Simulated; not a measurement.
# EuCr2As2: which magnetic order is lowest, part 2 of 2

Does EuCr2As2 prefer parallel or opposed moments?

Plane-wave spin-polarised DFT; first run at PBEsol with U = 6 eV on Eu f; each input names its own settings.

So far, largest site moment (μB): step 2 (run 1 (ferro +++)) 6.93; step 3 (ferrimagnetic, start moments [7.0, 2.5, -2.5, 0.0, 0.0] μB …) 6.93.

In doubt: couplings from runs with rigid moments are approximate, which bears on exchange couplings and what follows from them.

## Step 4: Start 3: antiferro q=(0,1/2,0) +−+−+−

Level of this step: PBEsol with U = 6 eV on Eu f; plane-wave spin-polarised DFT, collinear, default PAW files, self-consistent single point.

Wavevectors q are in fractions of the reciprocal vectors of the first cell as typed.

This order needs a doubled cell of 10 atoms.

input.yaml

```yaml
crystal:
  lattice:
    - [-2.016698, 2.016698, 5.958226]
    - [4.033396, -4.033396, 11.916452]
    - [2.016698, 2.016698, -5.958226]
  atoms:
    - { symbol: Eu, position: [0.0, 0.0, 0.0], spin: 7.0 }
    - { symbol: Eu, position: [0.0, 0.5, 0.0], spin: -7.0 }
    - { symbol: Cr, position: [0.75, 0.125, 0.5], spin: 2.5 }
    - { symbol: Cr, position: [0.75, 0.625, 0.5], spin: -2.5 }
    - { symbol: Cr, position: [0.25, 0.375, 0.5], spin: 2.5 }
    - { symbol: Cr, position: [0.25, 0.875, 0.5], spin: -2.5 }
    - { symbol: As, position: [0.634235, 0.3171175, 0.0] }
    - { symbol: As, position: [0.634235, 0.8171175, 0.0] }
    - { symbol: As, position: [0.365765, 0.1828825, 0.0] }
    - { symbol: As, position: [0.365765, 0.6828825, 0.0] }
magnetization:
  spin_polarized: true
kpoints:
  mp_grid: { grid: [14, 7, 14] }
hamiltonian:
  xc: pbesol
  hubbard:
    sites: [{ species: Eu, l: f, u_eff: 6.0 }]
    projectors: ortho-atomic
scf:
  occupations: { method: fermi_dirac, width: 0.1 }
  lower_state_search: "off"
checkpoint:
  write: ground.run
  compress: false
  write_wavefunctions: false
  write_every: 100000
```

On the command line:

```bash
$ dft run input.yaml --threads 4 --pin off --max-ram 8192MiB --backend cpu --events-out ev --progress --plain --runs-dir out
```

Numbers of over 12 decimals in the logs are rounded to 6 here.

The program printed:

```text
basis.fft_grid_basis auto: the FFT boxes are laid along the combinations [[1, 0, 1], [0, 1, 2], [0, 0, 1]] of the cell's own vectors, 4.033, 8.067 and 6.606 Å long. The dense box has 27×54×45 points. Along the cell's own vectors, as sized, it would have 45×90×45, 2.78 times as many. Of the 2 symmetry operations that the crystal satisfies within crystal.symmetry.tolerance (time reversal apart; of a slab, those that ke [...]
Engine: dft, aarch64-unknown-linux-gnu
Pseudopotentials: kind: paw
[...]
SCF iter   5: F=—  HF=-49979.353848 eV  |F-HF|=—  |Δ(HF+E_count)|=    3.27e0  Δρ=2.79e-2 (↑2.79e-2 ↓2.79e-2)  dr2=7.83e0  dr2_m=1.20e-1  M=0.000 μB ∫|m|=23.093 μB  β_m=0.37  ethr=1.18e-3  ⟨swp⟩=5.7  Hψ=94670  notcnv=0  defer=852
SCF iter   6: F=—  HF=-49982.335044 eV  |F-HF|=—  |Δ(HF+E_count)|=    2.98e0  Δρ=6.62e-2 (↑6.62e-2 ↓6.62e-2)  dr2=4.30e1  dr2_m=7.95e-1  M=0.000 μB ∫|m|=21.953 μB  β_m=0.08  ethr=1.18e-3  ⟨swp⟩=6.3  Hψ=116173  notcnv=0  defer=144  recentre
SCF iter   7: F=—  HF=-49980.225525 eV  |F-HF|=—  |Δ(HF+E_count)|=    2.11e0  Δρ=4.75e-3 (↑4.75e-3 ↓4.75e-3)  dr2=2.95e-1  dr2_m=8.36e-3  M=0.000 μB ∫|m|=23.161 μB  β_m=0.18  ethr=1.18e-3  ⟨swp⟩=4.3  Hψ=100643  notcnv=0  defer=18
```

The job ended after 6.5 min (4 threads of Arm Neoverse V1, shared host; peak memory 7.6 GiB).

Residual by cycle:

cycle, log10 residual and a bar from the least value:
```
        1        1.9 ##############################
        2        0.5 #############
        3        0.2 ##########
        4        0.5 ############
        5        0.9 #################
        6        1.6 ###########################
        7       -0.5
```

The run was cut off at its time limit.

After 7 cycles the residual stands at 0.29.

## Step 5: Run 4 (antiferro q=(0,1/2,0) +−+−−+)

The density is converged from the given moments; the state reached depends on that start.

The cell is doubled to 10 atoms to hold this order.

Edit input.yaml of step 4 so:

```diff
@@ -10,4 +10,4 @@
     - { symbol: Cr, position: [0.75, 0.625, 0.5], spin: -2.5 }
-    - { symbol: Cr, position: [0.25, 0.375, 0.5], spin: 2.5 }
-    - { symbol: Cr, position: [0.25, 0.875, 0.5], spin: -2.5 }
+    - { symbol: Cr, position: [0.25, 0.375, 0.5], spin: -2.5 }
+    - { symbol: Cr, position: [0.25, 0.875, 0.5], spin: 2.5 }
     - { symbol: As, position: [0.634235, 0.3171175, 0.0] }
```

The program printed:

```text
[...]
Crystal: 10 atoms, lattice volume = 193.860 Å³
Basis set: ecut = 420 eV, 3771 PW (Γ), FFT grids on a1+a3, a2+2a3, a3
Bands: 105, of which v1, the nominal top of the filled ones, is band 75 counted from 1 (74 counted from 0)
Symmetry: 4 space group operations
[...]
k-points: 372 of 1372
[...]
Starting moments: Σ|m| = 24 μB on 6 of 10 sites
[...]
Free energy (F): -49981.474728 eV
[...]
Internal energy: -49981.152975 eV  (E = F + TS)
E sigma→0 (E₀):  -49981.313851 eV
Entropy (-TS):   -0.321753 eV (-32.175 meV/atom)
Fermi energy:    13.256918 eV
[...]
Occupation matrices written to <dir>
[key lines of the parts left out:]
SCF converged after 18 iterations
Magnetization: 0.0000 μB (75.0000 up, 75.0000 down)
```

Run time: 6.3 min. Hardware: 4 threads; peak memory 7.6 GiB; 23 min of CPU time.

The run ends antiferromagnetic, with moments up to 6.92 μB, 5.21 meV an atom above the first run in free energy.

## Step 6: Ranking

Lowest of the starts tried; no proof of the ground state. Ranking, by row:

```
                 typed order        final state  order kept  energy over the lowest (meV an atom)  energy (meV a magnetic atom)  largest moment (μB)  net moment (μB a cell)  atoms
                   ferri ++-      ferrimagnetic         yes                                     0                             0                6.932                   6.931      5
                   ferro +++      ferromagnetic         yes                                 42.96                          71.6                6.929                   11.36      5
antiferro q=(0,1/2,0) +-+--+  antiferromagnetic         yes                                 48.17                         80.28                6.921                       0     10
```

## Step 7: Do the couplings give these energies?

Couplings from a run on the lowest state (rigid moments), the nearest shells, then any above a tenth of the largest J:

```
 pair  distance (Å)  mean J (meV)  range within the shell (meV)
Cr–Cr          2.85         -11.3                             0
Cr–Eu          3.60        -0.811                           1.2
Eu–Eu          4.03         0.842                             0
Cr–Cr          4.03          21.2                          0.27
Cr–Eu          5.40         0.274                          0.14
Eu–Eu          5.70         0.195                             0
Cr–Cr          5.70         -1.03                          0.41
Cr–Cr          5.96          3.31                             0
```

With E = −Σ J e·e over ordered pairs, summed pair by pair out to 10.03 Å, the orders cost (meV a magnetic atom):

```
                 typed order  self-consistent  from the couplings
                   ferri ++-              0.0                 0.0
                   ferro +++             71.6                55.7
antiferro q=(0,1/2,0) +-+--+             80.3                74.3
```

## Step 8: Results

```
lowest state found                : ferrimagnetic (typed ferri ++−)
largest site moment in that state : 6.93 μB
net moment a cell in that state   : 6.93 μB
next state                        : ferromagnetic, 71.6 meV a magnetic atom higher
```

In words: Of the runs that finished, the ferrimagnetic state from the start «ferri ++−» lies lowest, with moments up to 6.93 μB, 72 meV a magnetic atom below the next, a ferromagnetic state. A coupling run on the lowest state with moments reads a negative rotation (-97 meV a cell at q = (-0.50, -0.50, -0.50) of its cell, a point of a coarse mesh), so another order, collinear or not, may lie lower; for orders in the ranking the self-consistent energies outweigh this reading. The couplings rank the orders as the self-consistent runs do; the largest miss is 15.9 meV, on an order at 71.6 meV. Not in the ranking, since the run did not finish: «antiferro q=(0,1/2,0) +−+−+−».

To bear in mind: Only free energies at a smearing of 0.1 eV are compared; with states at the Fermi level the differences shift at zero width. Only 3 distinct end states were reached, which is no proof of the ground state: further patterns and wavevectors are not in the ranking. The cell is a computed entry of a database, at its computed volume; whether it is the phase that this substance takes at low temperature was not checked, so the results belong to this structure alone. The program's own search for lower states was off in the run that this rests on. The 4f shell is half filled, so it carries no orbital moment to first order.

[Logs and program files are shortened in this print: banners, set-up blocks, solver, clock and traceback lines can be left out without a mark of their own.]

[Logs are printed without paths, hosts, clocks, repeated set-up lines and the standing remarks that a program may print on its own settings, such as how far it seeks lower states.]

[Hosts, paths, dates, database ids (printed as entryN), source tags and the programs' standing remarks are cut or masked in the printed files.]

[Where a cell is said to come from a database of computed structures, the database is the Materials Project.]
